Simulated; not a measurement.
**In2S3 (R-3c): the gap up the ladder of methods**

Aim: the gap of In2S3 (R-3c) at several levels of theory on one structure, with the time that each takes.

Program: an electronic-structure code. Level of theory: density functionals, hybrids and G0W0, plane waves, PAW. Results are calculated unless marked as measured.

Most raw output is cut from this account.

In doubt: masses and optical values from hybrid runs of this build are listed as unsure (step 8), which bears on the screening that GW takes from such a start.

**1. The starting structure**

The structure is trigonal, space group R-3c (No. 167). Conventional cell: a = 6.561 Å, b = 6.561 Å, c = 17.570 Å, α = 90.00°, β = 90.00°, γ = 120.00°. Nearest to In lie 6 S at 2.55 to 2.69 Å. S has 4 In at 2.55 to 2.69 Å nearest. Farther neighbours and most contacts between anions are not listed.

Geometry: measured cell, ions relaxed with PBEsol. The runs that relaxed it are not among those shown. The default PAW set here is soft_2. Its files were made with PBE.

**2. LDA on the 4×4×4 mesh**

This step: DFT, LDA, plane waves, PAW.

The input, input.yaml:

```yaml
crystal:
  lattice:
    - [3.2805, 1.8939975581, 5.8566666667]
    - [-3.2805, 1.8939975581, 5.8566666667]
    - [0.0, -3.7879951162, 5.8566666667]
  atoms:
    - { symbol: In, position: [0.3554877276, 0.3554877276, 0.3554877276] }
    - { symbol: In, position: [0.1445122724, 0.1445122724, 0.1445122724] }
    - { symbol: In, position: [0.6445122724, 0.6445122724, 0.6445122724] }
    - { symbol: In, position: [0.8554877276, 0.8554877276, 0.8554877276] }
    - { symbol: S, position: [0.5471086967, 0.9528913033, 0.25] }
    - { symbol: S, position: [0.25, 0.5471086967, 0.9528913033] }
    - { symbol: S, position: [0.9528913033, 0.25, 0.5471086967] }
    - { symbol: S, position: [0.4528913033, 0.0471086967, 0.75] }
    - { symbol: S, position: [0.75, 0.4528913033, 0.0471086967] }
    - { symbol: S, position: [0.0471086967, 0.75, 0.4528913033] }
kpoints:
  mp_grid: { grid: [4, 4, 4] }
  band_path:
    path:
      - [0.0, 0.0, 0.0]
      - [0.5, 0.5, 0.5]
      - [0.76361186, 0.23638814, 0.5]
      - [0.5, -0.23638814, 0.23638814]
      - [0.5, 0.0, 0.0]
      - [0.36819407, -0.36819407, 0.0]
      - [0.63180593, 0.0, 0.36819407]
      - [0.5, 0.0, 0.5]
      - [0.184097035, -0.184097035, 0.0]
    npoints: 1
hamiltonian:
  xc: lda
scf:
  occupations: { method: fixed }
  n_extra_bands: 7
output:
  eigenvalues: true
```

The run is started by

```
> dft run input.yaml --threads 3 --pin off --max-ram 92160MiB --backend cuda --events-out ev --progress --plain --runs-dir out --devices 1 --max-vram 13GiB
```

Elapsed: 7.9 s, on 1 × NVIDIA H100 80GB HBM3 (shared by 6 runs) with 3 threads of AMD EPYC 7R13 (Zen 3), shared host; peak memory 0.9 GiB.

This step gave:

```
gap                  : 0.3343 eV
valence top at       : k = (0.184, -0.184, 0.000)
conduction bottom at : Γ
least direct gap     : 0.5703 eV
```

Over mesh and listed points the gap is 0.334 eV, from k = (0.184, -0.184, 0.000) to k = Γ. The least direct gap found is 0.570 eV, at k = Γ. On the 4×4×4 mesh alone the same run gives 0.402 eV, so that mesh misses an edge of LDA: 0.402 − 0.334 = +0.068 eV.

**3. PBEsol on the 4×4×4 mesh**

Levels along a band path and on the mesh show where this functional puts the band edges.

This step: DFT, PBEsol, plane waves, PAW.

Changes to input.yaml since step 2:

```diff
@@ -20,16 +20,10 @@
     path:
-      - [0.0, 0.0, 0.0]
-      - [0.5, 0.5, 0.5]
-      - [0.76361186, 0.23638814, 0.5]
-      - [0.5, -0.23638814, 0.23638814]
-      - [0.5, 0.0, 0.0]
-      - [0.36819407, -0.36819407, 0.0]
-      - [0.63180593, 0.0, 0.36819407]
-      - [0.5, 0.0, 0.5]
-      - [0.184097035, -0.184097035, 0.0]
-    npoints: 1
+      - [[0.0, 0.0, 0.0], [0.5, 0.5, 0.5], [0.76361186, 0.23638814, 0.5]]
+      - [[0.5, -0.23638814, 0.23638814], [0.5, 0.0, 0.0], [0.0, 0.0, 0.0], [0.36819407, -0.36819407, 0.0]]
+      - [[0.63180593, 0.0, 0.36819407], [0.5, 0.0, 0.5], [0.0, 0.0, 0.0]]
+    npoints: 10
 hamiltonian:
-  xc: lda
+  xc: pbesol
 scf:
-  occupations: { method: fixed }
+  occupations: { method: fermi_dirac, width: 0.02 }
   n_extra_bands: 7
@@ -37 +31,5 @@
   eigenvalues: true
+  write_density: true
+  write_potential: true
+  elf: true
+  volumetric_format: npy
```

Wall time 12 s (1 × NVIDIA H100 80GB HBM3 (shared by 6 runs) with 3 threads); peak memory 0.95 GiB.

This step gave:

- filled bands: 44
- gap: 0.4931 eV
- valence top at: k = (0.184, -0.184, 0.000)
- conduction bottom at: Γ
- least direct gap: 0.7262 eV

Over mesh and path the gap is 0.493 eV, from k = (0.184, -0.184, 0.000) to k = Γ. The least direct gap found is 0.726 eV, at k = Γ. PBEsol against LDA: 0.493 − 0.334 = +0.159 eV, with the same mesh, files and cutoff, and both edges at the same k points.

**4. PBEsol+SOC on the 4×4×4 mesh**

This run has two-component orbitals with spin-orbit coupling.

This step: DFT, PBEsol with spin-orbit coupling, plane waves, PAW.

input.yaml, the sections that differ from step 3:

```yaml
kpoints:
  mp_grid: { grid: [4, 4, 4] }
  band_path:
    path:
      - [0.0, 0.0, 0.0]
      - [0.5, 0.5, 0.5]
      - [0.76361186, 0.23638814, 0.5]
      - [0.5, -0.23638814, 0.23638814]
      - [0.5, 0.0, 0.0]
      - [0.36819407, -0.36819407, 0.0]
      - [0.63180593, 0.0, 0.36819407]
      - [0.5, 0.0, 0.5]
      - [0.184097035, -0.184097035, 0.0]
    npoints: 1
scf:
  occupations: { method: fermi_dirac, width: 0.02 }
  n_extra_bands: 14
magnetization:
  noncollinear: true
  spin_orbit: true
output:
  eigenvalues: true
# crystal, hamiltonian: as in step 3
```

Elapsed: 8.1 s, on 1 × NVIDIA H100 80GB HBM3 (shared by 6 runs) with 3 threads; peak memory 1.1 GiB.

This step gave:

```yaml
gap: 0.4957 eV
valence_top_at: k = (0.184, -0.184, 0.000)
conduction_bottom_at: Γ
least_direct_gap: 0.7177 eV
```

Over mesh and listed points the gap is 0.496 eV, from k = (0.184, -0.184, 0.000) to k = Γ. The least direct gap found is 0.718 eV, at k = Γ. PBEsol+SOC against PBEsol: 0.496 − 0.493 = +0.003 eV, with the same mesh, set of files (read in its fully relativistic form for the spin-orbit run) and cutoff, and both edges at the same k points. The spin-orbit run sees mesh and listed points alone, so its gap is an upper bound: the coupling can move an edge off these points, and the change over the zone, its sign included where it is small, is not known.

**5. HSE06 on the 4×4×4 mesh**

HSE06 mixes in a quarter of exact exchange at short range.

This step: DFT, HSE06, plane waves, PAW.

Changes to input.yaml since step 4:

```diff
@@ -31,10 +31,11 @@
 hamiltonian:
-  xc: pbesol
+  xc: hse06
 scf:
-  occupations: { method: fermi_dirac, width: 0.02 }
-  n_extra_bands: 14
-magnetization:
-  noncollinear: true
-  spin_orbit: true
+  occupations: { method: fixed }
+  n_extra_bands: 7
 output:
   eigenvalues: true
+  write_density: true
+  write_potential: true
+  elf: true
+  volumetric_format: npy
```

Elapsed: 66 s, on 1 × NVIDIA H100 80GB HBM3 (shared by 6 runs) with 3 threads; peak memory 1.8 GiB; 1.9 min of CPU time.

This step gave:

| Item | Value |
| --- | --- |
| gap | 1.565 eV |
| valence top at | k = (0.184, -0.184, 0.000) |
| conduction bottom at | Γ |
| least direct gap | 1.805 eV |
| exact-exchange fraction | 0.25 |

Over mesh and listed points the gap is 1.565 eV, from k = (0.184, -0.184, 0.000) to k = Γ. The least direct gap found is 1.805 eV, at k = Γ. On the 4×4×4 mesh alone the same run gives 1.640 eV, so that mesh misses an edge of HSE06: 1.640 − 1.565 = +0.075 eV. HSE06 against PBEsol: 1.565 − 0.493 = +1.072 eV, with the same mesh, files and cutoff, and both edges at the same k points.

**6. PBE0 on the 4×4×4 mesh**

PBE0 mixes in a quarter of exact exchange at all distances.

This step: DFT, PBE0, plane waves, PAW.

Changes to input.yaml since step 5:

```diff
@@ -31,3 +31,3 @@
 hamiltonian:
-  xc: hse06
+  xc: pbe0
 scf:
@@ -37,5 +37 @@
   eigenvalues: true
-  write_density: true
-  write_potential: true
-  elf: true
-  volumetric_format: npy
```

It took 61 s on 1 × NVIDIA H100 80GB HBM3 (shared by 6 runs) with 3 threads; peak memory 1.8 GiB.

This step gave:

- gap: 2.197 eV
- valence top at: k = (0.184, -0.184, 0.000)
- conduction bottom at: Γ
- least direct gap: 2.443 eV
- exact-exchange fraction: 0.25

Over mesh and listed points the gap is 2.197 eV, from k = (0.184, -0.184, 0.000) to k = Γ. The least direct gap found is 2.443 eV, at k = Γ. On the 4×4×4 mesh alone the same run gives 2.274 eV, so that mesh misses an edge of PBE0: 2.274 − 2.197 = +0.077 eV. PBE0 against HSE06: 2.197 − 1.565 = +0.632 eV, with the same mesh, files and cutoff, and both edges at the same k points.

**7. G0W0@PBEsol, 4×4×4 mesh, 1098 empty bands, screening to 170 eV**

G0W0 replaces the xc potential by a self-energy built once from the orbitals of the start. Levels are corrected in the window of bands that the input names, at points of the mesh.

This step: G0W0 on PBEsol, plane waves, PAW.

Changes to input.yaml since step 6:

```diff
@@ -18,20 +18,11 @@
   mp_grid: { grid: [4, 4, 4] }
-  band_path:
-    path:
-      - [0.0, 0.0, 0.0]
-      - [0.5, 0.5, 0.5]
-      - [0.76361186, 0.23638814, 0.5]
-      - [0.5, -0.23638814, 0.23638814]
-      - [0.5, 0.0, 0.0]
-      - [0.36819407, -0.36819407, 0.0]
-      - [0.63180593, 0.0, 0.36819407]
-      - [0.5, 0.0, 0.5]
-      - [0.184097035, -0.184097035, 0.0]
-    npoints: 1
 hamiltonian:
-  xc: pbe0
+  xc: pbesol
 scf:
   occupations: { method: fixed }
-  n_extra_bands: 7
-output:
-  eigenvalues: true
+gw:
+  n_empty_bands: 1098
+  ecut_chi: 170.0
+  qp_bands: [v3, c3]
+  qp_kpoints: band_edges
+  screening: { model: contour_deformation }
```

The job ended after 3.3 min (1 × NVIDIA H100 80GB HBM3 (shared by 6 runs) with 3 threads; peak memory 5.4 GiB; 5.7 min of CPU time).

This step gave:

```
bands summed                                    : 1142
RPA ε∞ on this mesh (eigenvalues)               : 10.22, 11.21, 11.21
plane waves in the screening matrix             : 1087
G0W0 gap over the corrected points              : 1.295 eV
k of the valence top                            : 0, 0, 0.25
k of the conduction bottom                      : 0, 0, 0
starting gap on the mesh                        : 0.5612 eV
Z at the valence top                            : 0.7259
Z at the conduction bottom                      : 0.7775
least direct G0W0 gap over the corrected points : 1.452 eV
```

Over all 13 irreducible mesh points the G0W0 gap is 1.295 eV, from k = (0.000, 0.000, 0.250) to k = Γ. The PBEsol gap of this run on the mesh is 0.561 eV. The two states that bound the G0W0 gap lie that far apart at the start, so the correction of the gap is 1.295 − 0.561 = +0.734 eV.

**8. G0W0@HSE06, 4×4×4 mesh, 1098 empty bands, screening to 170 eV**

This step: G0W0 on HSE06, plane waves, PAW.

Changes to input.yaml since step 7:

```diff
@@ -19,3 +19,3 @@
 hamiltonian:
-  xc: pbesol
+  xc: hse06
 scf:
```

Elapsed: 6 min, on 1 × NVIDIA H100 80GB HBM3 (shared by 6 runs) with 3 threads; peak memory 5.8 GiB.

This step gave:

```
bands summed                                    : 1142
RPA ε∞ on this mesh (eigenvalues)               : 6.366, 6.541, 6.541
plane waves in the screening matrix             : 1087
G0W0 gap over the corrected points              : 1.842 eV
k of the valence top                            : 0, 0, 0.25
k of the conduction bottom                      : 0, 0, 0
starting gap on the mesh                        : 1.640 eV
Z at the valence top                            : 0.7701
Z at the conduction bottom                      : 0.8142
least direct G0W0 gap over the corrected points : 2.002 eV
```

Over all 13 irreducible mesh points the G0W0 gap is 1.842 eV, from k = (0.000, 0.000, 0.250) to k = Γ. The HSE06 gap of this run on the mesh is 1.640 eV. The two states that bound the G0W0 gap lie that far apart at the start, so the correction of the gap is 1.842 − 1.640 = +0.202 eV. G0W0@HSE06 against G0W0@PBEsol with 1142 bands: 1.842 − 1.295 = +0.547 eV, with the same mesh, files and cutoffs, and both edges at the same k points.

**9. G0W0@LDA, 4×4×4 mesh, 1098 empty bands, screening to 170 eV**

This step: G0W0 on LDA, plane waves, PAW.

Changes to input.yaml since step 8:

```diff
@@ -19,3 +19,3 @@
 hamiltonian:
-  xc: hse06
+  xc: lda
 scf:
```

Wall time 3.2 min (1 × NVIDIA H100 80GB HBM3 (shared by 6 runs) with 3 threads); peak memory 5.3 GiB; 5.5 min of CPU time.

This step gave:

```yaml
bands_summed: 1142
rpa_eps_infinity_on_this_mesh_eigenvalues: 11.48, 13.87, 13.87
plane_waves_in_the_screening_matrix: 1087
g0w0_gap_over_the_corrected_points: 1.204 eV
k_of_the_valence_top: 0, 0, 0.25
k_of_the_conduction_bottom: 0, 0, 0
starting_gap_on_the_mesh: 0.4022 eV
z_at_the_valence_top: 0.7155
z_at_the_conduction_bottom: 0.7667
least_direct_g0w0_gap_over_the_corrected_points: 1.362 eV
```

Over all 13 irreducible mesh points the G0W0 gap is 1.204 eV, from k = (0.000, 0.000, 0.250) to k = Γ. The LDA gap of this run on the mesh is 0.402 eV. The two states that bound the G0W0 gap lie that far apart at the start, so the correction of the gap is 1.204 − 0.402 = +0.802 eV. G0W0@LDA against G0W0@HSE06 with 1142 bands: 1.204 − 1.842 = −0.638 eV, with the same mesh, files and cutoffs, and both edges at the same k points.

**10. Gap and time by level**

Each gap is the least one over the points named; times are wall times on shared hosts, not benchmarks. A G0W0 time includes the run's own self-consistent start. Runs with listed points see these and the mesh alone, so an edge that moves elsewhere is missed. Rows marked * are further runs, not shown as steps, whose inputs differ from the G0W0 step on the same start in the columns given; solver thresholds can differ too.

```csv
level,mesh,"files, cutoff","bands summed, screening",points,gap (eV),valence top,conduction bottom,least direct gap (eV),time
LDA,4×4×4,"soft_2 PAW, 420 eV",-,mesh and listed points,0.334,"(0.184, -0.184, 0.000)",Γ,0.570,7.9 s
PBEsol,4×4×4,"soft_2 PAW, 420 eV",-,mesh and path,0.493,"(0.184, -0.184, 0.000)",Γ,0.726,12 s
PBEsol+SOC,4×4×4,"soft_2 PAW, 420 eV",-,mesh and listed points,0.496,"(0.184, -0.184, 0.000)",Γ,0.718,8.1 s
HSE06,4×4×4,"soft_2 PAW, 420 eV",-,mesh and listed points,1.565,"(0.184, -0.184, 0.000)",Γ,1.805,66 s
PBE0,4×4×4,"soft_2 PAW, 420 eV",-,mesh and listed points,2.197,"(0.184, -0.184, 0.000)",Γ,2.443,61 s
G0W0@PBEsol*,4×4×4,"soft_2 PAW, 420 eV","224, 51 eV",all 13 irreducible mesh points,1.469,"(0.000, 0.250, -0.250)",Γ,1.633,31 s
G0W0@PBEsol*,4×4×4,"soft_2 PAW, 420 eV","554, 102 eV",all 13 irreducible mesh points,1.344,"(0.000, 0.000, 0.250)",Γ,1.505,48 s
G0W0@PBEsol,4×4×4,"soft_2 PAW, 420 eV","1142, 170 eV",all 13 irreducible mesh points,1.295,"(0.000, 0.000, 0.250)",Γ,1.452,3.3 min
G0W0@PBEsol*,2×2×2,"soft_2 PAW, 420 eV","554, 102 eV",all 4 irreducible mesh points,1.299,"(0.000, -0.500, -0.500)",Γ,1.355,11 s
G0W0@HSE06,4×4×4,"soft_2 PAW, 420 eV","1142, 170 eV",all 13 irreducible mesh points,1.842,"(0.000, 0.000, 0.250)",Γ,2.002,6 min
G0W0@LDA,4×4×4,"soft_2 PAW, 420 eV","1142, 170 eV",all 13 irreducible mesh points,1.204,"(0.000, 0.000, 0.250)",Γ,1.362,3.2 min
```

**11. Outcome**

| Item | Value |
| --- | --- |
| LDA, over mesh and listed points | 0.334 eV |
| PBEsol, over mesh and path | 0.493 eV |
| PBEsol+SOC, over mesh and listed points | 0.496 eV |
| HSE06, over mesh and listed points | 1.565 eV |
| PBE0, over mesh and listed points | 2.197 eV |
| G0W0@PBEsol (1142 bands, 4×4×4), over all 13 irreducible mesh points | 1.295 eV |
| G0W0@HSE06, over all 13 irreducible mesh points | 1.842 eV |
| G0W0@LDA, over all 13 irreducible mesh points | 1.204 eV |
| known limits | finite bands, screening cutoff and k mesh; no spin-orbit coupling in G0W0; d shells not analysed; large ε∞ on the G0W0 mesh |

What this shows: The rows run from 0.334 eV (LDA) to 2.197 eV (PBE0). They differ in mesh, bands and screening cutoff of G0W0 and the points over which the gap was sought as well as in level, so only pairs that share these are like for like. PBEsol against LDA: 0.493 − 0.334 = +0.159 eV, with the same mesh, files and cutoff, and both edges at the same k points. PBEsol+SOC against PBEsol: 0.496 − 0.493 = +0.003 eV, with the same mesh, set of files (read in its fully relativistic form for the spin-orbit run) and cutoff, and both edges at the same k points. The spin-orbit run sees mesh and listed points alone, so its gap is an upper bound: the coupling can move an edge off these points, and the change over the zone, its sign included where it is small, is not known. HSE06 against PBEsol: 1.565 − 0.493 = +1.072 eV, with the same mesh, files and cutoff, and both edges at the same k points. PBE0 against HSE06: 2.197 − 1.565 = +0.632 eV, with the same mesh, files and cutoff, and both edges at the same k points. G0W0@HSE06 against G0W0@PBEsol with 1142 bands: 1.842 − 1.295 = +0.547 eV, with the same mesh, files and cutoffs, and both edges at the same k points. G0W0@LDA against G0W0@HSE06 with 1142 bands: 1.204 − 1.842 = −0.638 eV, with the same mesh, files and cutoffs, and both edges at the same k points. G0W0@PBEsol (1142 bands, 4×4×4) moves the gap of its own start on the mesh by 1.295 − 0.561 = +0.734 eV, between the same two levels. Over mesh and path, PBEsol puts the valence top at k = (0.184, -0.184, 0.000), where no G0W0 correction was computed. The G0W0 gap over the whole zone is therefore not known from this run; at its settings it can only be equal to or under the 1.295 eV found, and no correction is carried over from another point. For the start itself the gap is 0.493 eV over mesh and path and 0.561 eV on the mesh of the G0W0 run. G0W0@HSE06 moves the gap of its own start on the mesh by 1.842 − 1.640 = +0.202 eV, between the same two levels. Over mesh and listed points, HSE06 puts the valence top at k = (0.184, -0.184, 0.000), where no G0W0 correction was computed. The G0W0 gap over the whole zone is therefore not known from this run; at its settings it can only be equal to or under the 1.842 eV found, and no correction is carried over from another point. For the start itself the gap is 1.565 eV over mesh and listed points and 1.640 eV on the mesh of the G0W0 run. G0W0@LDA moves the gap of its own start on the mesh by 1.204 − 0.402 = +0.802 eV, between the same two levels. Over mesh and listed points, LDA puts the valence top at k = (0.184, -0.184, 0.000), where no G0W0 correction was computed. The G0W0 gap over the whole zone is therefore not known from this run; at its settings it can only be equal to or under the 1.204 eV found, and no correction is carried over from another point. For the start itself the gap is 0.334 eV over mesh and listed points and 0.402 eV on the mesh of the G0W0 run. What spin-orbit coupling does to the G0W0 levels was not computed, so no sum with the G0W0 gap is formed. For G0W0@PBEsol: from 224 bands and 51 eV to 1142 bands and 170 eV the gap moves by 1.295 − 1.469 = −0.174 eV (rung by rung 1.469, 1.344, 1.295 eV); bands and screening cutoff rise together, so their parts are not told apart. The states that bound the gap change along the series, so no limit is drawn and it is not known. The other G0W0 rows are shown at one basis each (1142 bands), so their distance from the limit is not known here. With the 2×2×2 mesh in place of the 4×4×4 mesh and all else as in the G0W0@PBEsol row with 554 bands, the gap differs by 1.299 − 1.344 = −0.045 eV, and that of the start by 0.645 − 0.561 = +0.084 eV; an edge lies at another k point, so this need not be the shift of one pair of states. The G0W0 runs are scalar-relativistic. One-shot GW is known to converge slowly in bands for compounds with shallow d shells. The cell holds In; the filling of the d shell and its place against the gap were not analysed here. The largest eigenvalue of the RPA ε∞ is large: 31 in G0W0@PBEsol (2×2×2, 554 bands). A perturbation-theory run of this series on PBEsol, not shown as a step (4×4×4 (response on 512 points) mesh, soft_2 PAW), gives 9.3 and 9.5, so a mesh with so large a value overstates the long-range screening, which bears on the G0W0 gap by an amount not known here. G0W0@PBEsol runs of this series with other atomic data on the same mesh, not shown as steps, give 1.313 eV (hard PAW, 710 eV, 1688 bands, screening to 221 eV); where bands and cutoffs differ too, the part of the files is not isolated. The program doubts an edge level of G0W0@PBEsol with 1688 bands (4×4×4, hard PAW).

[Paths, hosts, dates, memory and timing lines, banners, echoed tables and standing remarks are left out of the program output.]

[Logs are printed without paths, hosts, clocks, repeated set-up lines and the standing remarks that a program may print on its own settings, such as how far it seeks lower states.]

[Runs of the session that timed out or met a known fault of the program may be left out.]

[Cells called generated may have been cut or substituted from an entry of the Crystallography Open Database or the Materials Project.]

[Hosts, paths, dates, database ids (printed as entryN), source tags and the programs' standing remarks are cut or masked in the printed files.]

[Where an RPA ε∞ is given, it is that of the G0W0 mesh and is not shown converged in it. Names of k-points follow the symmetry that the program found, which can be lower than the space group named. Band edges on a path are those of the sampled points; other points can move an edge, and change direct to indirect where valleys lie close.]

[Hybrid gaps are those of their k-mesh and are not shown converged in it.]
